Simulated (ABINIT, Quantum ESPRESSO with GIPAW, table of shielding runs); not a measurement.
# MgSe in space group Fm-3m: GIPAW and the converse approach side by side, part 2 of 2

Aim: the absolute shielding of each site of MgSe in space group Fm-3m by linear response (GIPAW) and by the converse method, at several levels.

ABINIT 10.8.3 and Quantum ESPRESSO with GIPAW.

So far, shielding along dipole (ppm): step 4 (converse method: dipole on Se1; PBE, zora 0, 18 Ha, 4×4×4 …) 1833.

The database entry behind the starting cell differs from later determinations by our own check (0.1 to 0.3 % short, probably kX units), so it need not match the best structure at ambient conditions.

**5. Converse method: dipole on Se1; PBE, zora 0, 18 Ha, 3×3×3 (4 shifts)**

Level of this step: DFT, PBE, plane-wave PAW (JTH 2.0), scalar-relativistic datasets, non-relativistic dipole terms (zora 0), shielding from the orbital moment that a nuclear dipole induces (ABINIT).

Against the first converse run the mesh is changed, to see how fast the orbital moment converges.

run.abi

```
ndtset 2
acell 3*1.0 Angstrom
rprim
  0.00000000 2.72550000 2.72550000
  2.72550000 0.00000000 2.72550000
  2.72550000 2.72550000 0.00000000
natom 2
ntypat 2
znucl 34 12
typat 1 2
xred
  0.50000000 0.50000000 0.50000000
  0.00000000 0.00000000 0.00000000
pseudos "Se_PBE_JTH.xml, Mg_PBE_JTH.xml"
ecut 18
pawecutdg 36
pawovlp -1
kptopt 3
ngkpt 3 3 3
nshiftk 4
shiftk 0.5 0.5 0.5  0.5 0 0  0 0.5 0  0 0 0.5
nband 8
occopt 1
nsym 1
symmorphi 0
istwfk *1
chkprim 0
chksymbreak 0
chksymtnons 0
optforces 0
optstress 0
pawcpxocc 2
usexcnhat 0
paral_atom 0
paral_kgb 0
prtden 0
prteig 0
prtebands 0
prtgsr 0
natnd 1
iatnd 1
atndlist 1 0 0
tolvrs1 1d-11
nstep1 50
rfddk2 1
rfdir2 1 1 1
iscf2 -3
getwfk2 -1
orbmag2 2
tolwfr2 1d-18
nstep2 30
prtwf2 0
```

Launch:

```bash
$ abinit run.abi > log
```

Numbers of over 12 decimals in the logs are rounded to 6 here.

What it wrote:

```text
[... set-up and SCF cycles left out ...]

 Orbital magnetic moment computed with DFPT derivative wavefunctions

 Orbital magnetic moment, Cartesian directions :
 -1.73791549E-03  1.06887618E-09  3.08857815E-11

 Chern vector, Cartesian directions :
 -1.21019352E-06 -4.55905120E-11  1.29133861E-12

 Orbital magnetic moment, term-by-term breakdown :
     rho(1) CC :   5.67452306E-04  7.33515576E-10 -4.66682274E-10
    rho(1) VV1 :  -7.97953157E-05 -2.14144772E-10  1.36282177E-10
    rho(1) VV2 :   4.69090141E-06  1.70811185E-10 -9.55877499E-11
     rho(0) NL :   1.08410730E-03  1.65117185E-10 -3.31583722E-10
   <L_R> terms :  -3.29004882E-04  2.13578308E-10  7.88457240E-10
 <A0.An> terms :   6.11258303E-06 -1.29958737E-15  1.09043685E-16
    Lamb terms :  -2.99147839E-03  0.00000000E+00  0.00000000E+00
 Chern vector, term-by-term breakdown :
  Ch CC :  -1.60775433E-06 -4.60803742E-11  1.54089989E-12
 Ch vv1 :   3.97560809E-07  4.89862155E-13 -2.49561279E-13
 Ch vv2 :   5.55865372E-22 -8.69301232E-21 -5.60667733E-21
[...]
---- first-order wavefunction calculations are completed ----

 respfn : d/dk was computed, but no 2DTE, so no DDB output.

== END DATASET(S) ==
```

Along the dipole the shielding is 1737.9 ppm. The Chern vector, which should vanish, has length 1.2e-06. In mesh series on salts like this, lengths over 2.5e-7 went with errors from several ppm on light ions to many hundreds on heavy ones, so the run counts as not converged.

**6. Converse method: dipole on Se1; LDA, zora 0, 18 Ha, 3×3×3 (4 shifts)**

Against the PBE run at zora 0 on the same mesh, the functional is changed.

Changes to run.abi since step 5:

```diff
@@ -13,3 +13,3 @@
   0.00000000 0.00000000 0.00000000
-pseudos "Se_PBE_JTH.xml, Mg_PBE_JTH.xml"
+pseudos "Se_LDA_JTH.xml, Mg_LDA_JTH.xml"
 ecut 18
```

Launch:

```bash
$ abinit run.abi > log
```

What it wrote:

```text
[... set-up and SCF cycles left out ...]

 Orbital magnetic moment computed with DFPT derivative wavefunctions

 Orbital magnetic moment, Cartesian directions :
 -1.61447535E-03 -2.31668846E-09  1.95594865E-09

 Chern vector, Cartesian directions :
 -1.80641676E-06  5.47477983E-11  2.96773144E-11

 Orbital magnetic moment, term-by-term breakdown :
     rho(1) CC :   6.52538130E-04 -2.59249251E-10 -6.26627486E-12
    rho(1) VV1 :  -9.15294449E-05 -3.10699752E-10 -1.68553774E-10
    rho(1) VV2 :   4.68321188E-06 -4.13446610E-10  2.05678862E-10
     rho(0) NL :   1.15092789E-03 -1.69527730E-10 -1.34654961E-10
   <L_R> terms :  -3.48448889E-04 -1.16376558E-09  2.05974543E-09
 <A0.An> terms :   6.14143162E-06  4.63370750E-16 -6.28229920E-16
    Lamb terms :  -2.98878768E-03  0.00000000E+00  0.00000000E+00
 Chern vector, term-by-term breakdown :
  Ch CC :  -2.38157715E-06  5.38870840E-11  2.93519476E-11
 Ch vv1 :   5.75160393E-07  8.60714318E-13  3.25366750E-13
 Ch vv2 :   1.74965243E-20 -2.31985626E-20  3.14119342E-20
[...]
---- first-order wavefunction calculations are completed ----

 respfn : d/dk was computed, but no 2DTE, so no DDB output.

== END DATASET(S) ==
```

Along the dipole the shielding is 1614.5 ppm. The Chern vector, which should vanish, has length 1.8e-06. In mesh series on salts like this, lengths over 2.5e-7 went with errors from several ppm on light ions to many hundreds on heavy ones, so the run counts as not converged.

**7. All levels side by side**

The runs with the dipole on the other atom differ from those above in iatnd alone.

```
                               level  dipole on  shielding along it (ppm)  Chern vector
PBE, zora 0, 18 Ha, 4×4×4 (4 shifts)        Se1                    1833.4       2.2e-06
PBE, zora 0, 18 Ha, 4×4×4 (4 shifts)        Mg2                     571.6       1.1e-07
PBE, zora 0, 18 Ha, 3×3×3 (4 shifts)        Se1                    1737.9       1.2e-06
PBE, zora 0, 18 Ha, 3×3×3 (4 shifts)        Mg2                     572.6       2.4e-07
LDA, zora 0, 18 Ha, 3×3×3 (4 shifts)        Se1                    1614.5       1.8e-06
LDA, zora 0, 18 Ha, 3×3×3 (4 shifts)        Mg2                     563.2       3.2e-07
```

Isotropic shieldings in ppm, all without the macroscopic shape term. Core time is summed over the runs of a row, on shared hosts.

```
                          method  functional  relativity  cutoff             mesh  core time   σ Se1  σ Mg2
                GIPAW (in doubt)         PBE      scalar   65 Ry            8×8×8    9.4 min  1741.3  567.6
converse (too coarse for a site)         PBE      zora 0   18 Ha  4×4×4, 4 shifts          -  1833.3  571.6
converse (too coarse for a site)         PBE      zora 0   18 Ha  3×3×3, 4 shifts          -  1737.9  572.6
converse (too coarse for a site)         LDA      zora 0   18 Ha  3×3×3, 4 shifts          -  1614.5  563.2
```

**8. Results**

* σ_iso of 77Se (Se1), GIPAW, in doubt: 1741.3 ppm
* σ_iso of 77Se (Se1), converse, zora 0, not converged: 1833.3 ppm
* σ_iso of 25Mg (Mg2), GIPAW, in doubt: 567.6 ppm
* σ_iso of 25Mg (Mg2), converse, zora 0: 571.6 ppm

On the finest mesh the Chern vector is over 2.5e-7 for the dipole on Se1, so the converse value there is not converged with mesh or cutoff. The converse values lie +92.1 ppm (Se1) and +4.0 ppm (Mg2) from GIPAW's, which are in doubt themselves. The two sets of PAW files freeze different cores on Se1 (2631 against 2991 ppm), so valence and core share the total differently. GIPAW's own mesh and cutoff were not varied. From mesh 3×3×3, 4 shifts to 4×4×4, 4 shifts the converse values move by +95.4 ppm (Se1) and -1.0 ppm (Mg2). LDA in place of PBE moves Se1 by -123.4 ppm and Mg2 by -9.4 ppm. The mesh is too coarse for a site at least, so part of that may be mesh error. The GIPAW run fails our soundness test (its mesh may be too coarse for these ions, by the f-sum rule or their weight), so its values are no yardstick here and agreement or difference proves little. This build of gipaw.x prints that it isn't audited and that its numbers are no references by themselves. Atoms are fixed at the given structure, with no thermal motion. The shape term of a sphere, left out, would add about 14 ppm to every shielding, by GIPAW's valence susceptibility.

[Banner, clock, file and dataset-listing lines were taken out of the logs.]

[Logs are printed without paths, hosts, clocks, repeated set-up lines and the standing remarks that a program may print on its own settings, such as how far it seeks lower states.]

[Hosts, paths, dates, database ids (printed as entryN), source tags and the programs' standing remarks are cut or masked in the printed files.]

[This study's Quantum ESPRESSO runs used a patched development version (8.0dev).]
